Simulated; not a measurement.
# How well the gap of Ta3N5 (Cmcm) can be computed, part 2 of 2

The study climbs from cheap functionals to G0W0 on Ta3N5 (Cmcm) and then asks what each convergence step is worth.

Density functionals, hybrids, G0W0, plane waves, PAW. Known limits of the many-body steps: not at the basis limit; no spin-orbit coupling.

So far. Step 9 (Dielectric tensor): One over ε∞ averages 0.09, well under the quarter of exact exchange in PBE0, which by this rule of thumb may open the gap too far. Step 10 (G0W0, 4×4×2 mesh, 300 empty bands, screening to 75 eV): The gap on the mesh goes from 1.26 eV to 1.60 eV, a correction of +0.34 eV. Between the two edge states, bare exchange in place of the xc potential would open the gap by 7.62 eV, and correlation takes back 7.28 eV.

In doubt: masses and optical values from hybrid runs of this build are listed as unsure (step 12), which bears on the screening that GW takes from such a start.

### 11. G0W0, 4×4×2 mesh, 849 empty bands, screening to 150 eV

Another rung: the empty bands reach about as high as the screening cutoff, so the two stay in balance.

Contents of input.yaml:

```yaml
crystal:
  lattice:
    - [1.9431, -5.1059, 0.0]
    - [1.9431, 5.1059, 0.0]
    - [0.0, 0.0, 10.2624]
  atoms:
    - { symbol: Ta, position: [0.8029, 0.1971, 0.25] }
    - { symbol: Ta, position: [0.1971, 0.8029, 0.75] }
    - { symbol: Ta, position: [0.86545, 0.13455, 0.55906] }
    - { symbol: Ta, position: [0.13455, 0.86545, 0.05906] }
    - { symbol: Ta, position: [0.13455, 0.86545, 0.44094] }
    - { symbol: Ta, position: [0.86545, 0.13455, 0.94094] }
    - { symbol: "N", position: [0.23678, 0.76322, 0.25] }
    - { symbol: "N", position: [0.76322, 0.23678, 0.75] }
    - { symbol: "N", position: [0.95299, 0.04701, 0.11949] }
    - { symbol: "N", position: [0.04701, 0.95299, 0.61949] }
    - { symbol: "N", position: [0.04701, 0.95299, 0.88051] }
    - { symbol: "N", position: [0.95299, 0.04701, 0.38051] }
    - { symbol: "N", position: [0.69138, 0.30862, 0.07378] }
    - { symbol: "N", position: [0.30862, 0.69138, 0.57378] }
    - { symbol: "N", position: [0.30862, 0.69138, 0.92622] }
    - { symbol: "N", position: [0.69138, 0.30862, 0.42622] }
kpoints:
  mp_grid: { grid: [4, 4, 2] }
hamiltonian:
  xc: pbe
scf:
  occupations: { method: fixed }
gw:
  n_empty_bands: 849
  ecut_chi: 150.0
  qp_bands: [v4, c4]
  qp_kpoints: band_edges
  screening: { model: contour_deformation }
```

Command:

```bash
> dft run input.yaml --threads 3 --pin off --max-ram 64512MiB --backend cuda --events-out ev --progress --plain --runs-dir out --devices 1 --max-vram 24GiB  # rebuilt from the run's record
```

Run time: 75 s. Hardware: 1 × NVIDIA H100 80GB HBM3 (shared by 3 runs) with 3 threads of AMD EPYC 7R13 (Zen 3), shared host; peak memory 3.7 GiB.

This step gave:

| Quantity | Value |
| --- | --- |
| bands summed | 913 |
| RPA ε∞ on this mesh (eigenvalues) | 10.29, 10.30, 12.79 |
| plane waves in the screening matrix | 853 |
| q-points in the mesh | 32 |
| G0W0 gap on the mesh | 1.763 eV |
| k of the valence top | 0, 0, 0 |
| k of the conduction bottom | -0.5, -0.5, 0 |
| starting gap on the mesh | 1.262 eV |
| Z at the valence top | 0.7492 |
| Z at the conduction bottom | 0.7786 |
| least direct G0W0 gap on the computed points | 1.992 eV |

Against the run with 4×4×2 mesh, 300 empty bands, screening to 75 eV, the gap moves by +0.16 eV.

Limits: finite bands, cutoff and mesh; no spin-orbit coupling. v1 is the top filled band, c1 the lowest empty one. Levels before and after the correction, in eV, zero at the valence-band top of each column:

```tsv
	conduction bottom	valence top
Kohn-Sham	1.26	0.00
G0W0	1.76	0.00
```

```tsv
	level	occupation	energy (eV)
Kohn-Sham	Γ v3	2	-0.497
Kohn-Sham	Γ v2	2	-0.268
Kohn-Sham	Γ v1	2	0.000
Kohn-Sham	Γ c1	0	1.498
Kohn-Sham	Γ c2	0	1.808
Kohn-Sham	Γ c3	0	2.197
Kohn-Sham	(-0.5 -0.5 0) v3	2	-0.910
Kohn-Sham	(-0.5 -0.5 0) v2	2	-0.773
Kohn-Sham	(-0.5 -0.5 0) v1	2	-0.289
Kohn-Sham	(-0.5 -0.5 0) c1	0	1.262
Kohn-Sham	(-0.5 -0.5 0) c2	0	1.921
Kohn-Sham	(-0.5 -0.5 0) c3	0	2.406
G0W0	Γ v3	2	-0.553
G0W0	Γ v2	2	-0.293
G0W0	Γ v1	2	0.000
G0W0	Γ c1	0	2.025
G0W0	Γ c2	0	2.348
G0W0	Γ c3	0	2.738
G0W0	(-0.5 -0.5 0) v3	2	-0.927
G0W0	(-0.5 -0.5 0) v2	2	-0.851
G0W0	(-0.5 -0.5 0) v1	2	-0.325
G0W0	(-0.5 -0.5 0) c1	0	1.763
G0W0	(-0.5 -0.5 0) c2	0	2.454
G0W0	(-0.5 -0.5 0) c3	0	2.938
```

How the two edges are built up, in eV (the quasiparticle level is the starting level plus Σx plus Σc less Vxc):

```tsv
run	edge	start	Σx	Σc	Vxc	Z	QP
364 bands	valence top	11.95	-21.41	2.88	-18.80	0.76	12.21
364 bands	conduction bottom	13.21	-12.99	-4.40	-17.99	0.78	13.80
913 bands	valence top	11.95	-21.41	2.42	-18.80	0.75	11.75
913 bands	conduction bottom	13.21	-12.99	-4.69	-17.99	0.78	13.51
```

### 12. G0W0@HSE06, 4×4×2 mesh, 849 empty bands, screening to 150 eV

One-shot GW remembers its start. Another functional's orbitals and levels show by how much.

This step: G0W0 on HSE06, plane waves, PAW.

Edit input.yaml of step 11 so:

```diff
@@ -25,3 +25,3 @@
 hamiltonian:
-  xc: pbe
+  xc: hse06
 scf:
```

Elapsed: 3.2 min, on 1 × NVIDIA H100 80GB HBM3 (shared by 3 runs) with 3 threads; peak memory 4.3 GiB.

This step gave:

| Property | Result |
| --- | --- |
| bands summed | 913 |
| RPA ε∞ on this mesh (eigenvalues) | 7.377, 7.508, 8.045 |
| plane waves in the screening matrix | 853 |
| G0W0 gap on the mesh | 2.136 eV |
| k of the valence top | 0, 0, 0 |
| k of the conduction bottom | -0.5, -0.5, 0 |
| starting gap on the mesh | 2.229 eV |
| least direct G0W0 gap on the computed points | 2.369 eV |

Against the run with 4×4×2 mesh, 849 empty bands, screening to 150 eV on PBE, the gap moves by +0.37 eV, while the start moved by +0.97 eV.

### 13. G0W0@PBE, 4×4×2 mesh, 849 empty bands, screening to 150 eV, plasmon pole

A plasmon pole stands in for the full frequency dependence of the screening; this run shows what that costs in accuracy.

This step: G0W0 on PBE, plane waves, PAW.

Edit input.yaml of step 12 so:

```diff
@@ -25,3 +25,3 @@
 hamiltonian:
-  xc: hse06
+  xc: pbe
 scf:
@@ -33,2 +33,2 @@
   qp_kpoints: band_edges
-  screening: { model: contour_deformation }
+  screening: { model: godby_needs }
```

Wall time 2.1 min (1 × NVIDIA H100 80GB HBM3 (shared by 3 runs) with 3 threads); peak memory 6 GiB; 4.6 min of CPU time.

This step gave:

* bands summed: 913
* plasmon-pole fit frequency: 29.44 eV
* RPA ε∞ on this mesh (eigenvalues): 10.29, 10.30, 12.79
* plane waves in the screening matrix: 853
* G0W0 gap on the mesh: 1.682 eV
* k of the valence top: 0, 0, 0
* k of the conduction bottom: -0.5, -0.5, 0
* starting gap on the mesh: 1.262 eV
* least direct G0W0 gap on the computed points: 1.917 eV

Against the run with 4×4×2 mesh, 849 empty bands, screening to 150 eV, the gap moves by −0.08 eV.

### 14. G0W0@r2SCAN, 4×4×2 mesh, 849 empty bands, screening to 150 eV

This step: G0W0 on r2SCAN, plane waves, PAW.

Edit input.yaml of step 13 so:

```diff
@@ -25,3 +25,3 @@
 hamiltonian:
-  xc: pbe
+  xc: r2scan
 scf:
@@ -33,2 +33,2 @@
   qp_kpoints: band_edges
-  screening: { model: godby_needs }
+  screening: { model: contour_deformation }
```

The job ended after 63 s (1 × NVIDIA H100 80GB HBM3 (shared by 3 runs) with 3 threads; peak memory 4.3 GiB; 2 min of CPU time).

Numbers from this step:

```
bands summed                                 : 913
RPA ε∞ on this mesh (eigenvalues)            : 8.956, 9.037, 10.41
plane waves in the screening matrix          : 853
G0W0 gap on the mesh                         : 1.917 eV
k of the valence top                         : 0, 0, 0
k of the conduction bottom                   : -0.5, -0.5, 0
starting gap on the mesh                     : 1.593 eV
least direct G0W0 gap on the computed points : 2.145 eV
```

Against the run with 4×4×2 mesh, 849 empty bands, screening to 150 eV on HSE06, the gap moves by −0.22 eV, while the start moved by −0.64 eV.

### 15. The ladder

Times are wall times on 1 × NVIDIA H100 80GB HBM3 (shared by 3 runs) with 3 threads of AMD EPYC 7R13 (Zen 3), shared host, good to a factor of about two. G0W0 rows are gaps on the mesh, lowered by the amount that the mesh misses the start's edges, a rough step that assumes the same correction there.

```tsv
level	gap (eV)	least direct gap (eV)	time
PBE	1.21	1.48	14 s
LDA	1.09	1.36	3 s
PBE+SOC	1.22	1.47	9.8 s
r2SCAN	1.55	1.80	6.5 s
HSE06	2.21	2.45	60 s
PBE0	2.91	3.14	62 s
DDH-PBE0	1.82	2.08	2 min
G0W0@PBE (300 empty bands)	1.55	-	19 s
G0W0@PBE (849 empty bands)	1.71	-	75 s
G0W0@HSE06 (849 empty bands)	2.12	-	3.2 min
G0W0@PBE (849 empty bands, plasmon pole)	1.63	-	2.1 min
G0W0@r2SCAN (849 empty bands)	1.87	-	63 s
```

### 16. Adding up the best estimate

```tsv
term	eV	running total (eV)
G0W0 on the mesh, top rung	1.763	1.763
to the limit, by a line in one over the bands through the two top rungs	+0.109	1.872
band edges off the mesh	−0.050	1.822
spin-orbit change, from PBE	+0.012	1.834
```

Changes that are not added in, each against a run with equal bands and cutoff:

```tsv
change	eV
start HSE06	+0.37
plasmon pole in place of full frequency	−0.08
start r2SCAN	+0.15
```

### 17. Summary of results

| Quantity | Value |
| --- | --- |
| PBE gap | 1.21 eV, indirect |
| HSE06 | 2.21 eV |
| PBE0 | 2.91 eV |
| DDH-PBE0 | 1.82 eV |
| G0W0, top rung on the mesh | 1.76 eV |
| best estimate, G0W0@PBE with spin-orbit change | 1.83 eV |
| GW settings of the top rung | 4×4×2 mesh, 849 empty bands, screening to 150 eV |
| known limits | one-shot GW, static lattice; one k mesh, untested |

The best estimate for G0W0@PBE is 1.83 eV, indirect by PBE+SOC, against 1.22 eV at the start (both with spin-orbit coupling). The limit rests on the two highest rungs, unchecked by another pair. The term for edges off the mesh assumes that the correction there equals that on the mesh, which is rough. Of the changes left open the largest, +0.37 eV, comes from starting at HSE06. Among the functionals DDH-PBE0 comes nearest: −0.002 eV from the estimate without its spin-orbit term (1.82 eV). That ranking leans on the start chosen for G0W0. The RPA ε∞ on the GW mesh averages 11.1 against 10.6 from perturbation theory, which takes a denser mesh of its own and holds the xc response as well. All runs took 14 min, 56 % of it in G0W0.

[Paths, hosts, dates, memory and timing lines, banners, echoed tables and standing remarks are left out of the program output.]

[Logs are printed without paths, hosts, clocks, repeated set-up lines and the standing remarks that a program may print on its own settings, such as how far it seeks lower states.]

[Runs of the session that timed out or met a known fault of the program may be left out.]

[Cells called generated may have been cut or substituted from an entry of the Crystallography Open Database or the Materials Project.]

[Hosts, paths, dates, database ids (printed as entryN), source tags and the programs' standing remarks are cut or masked in the printed files.]
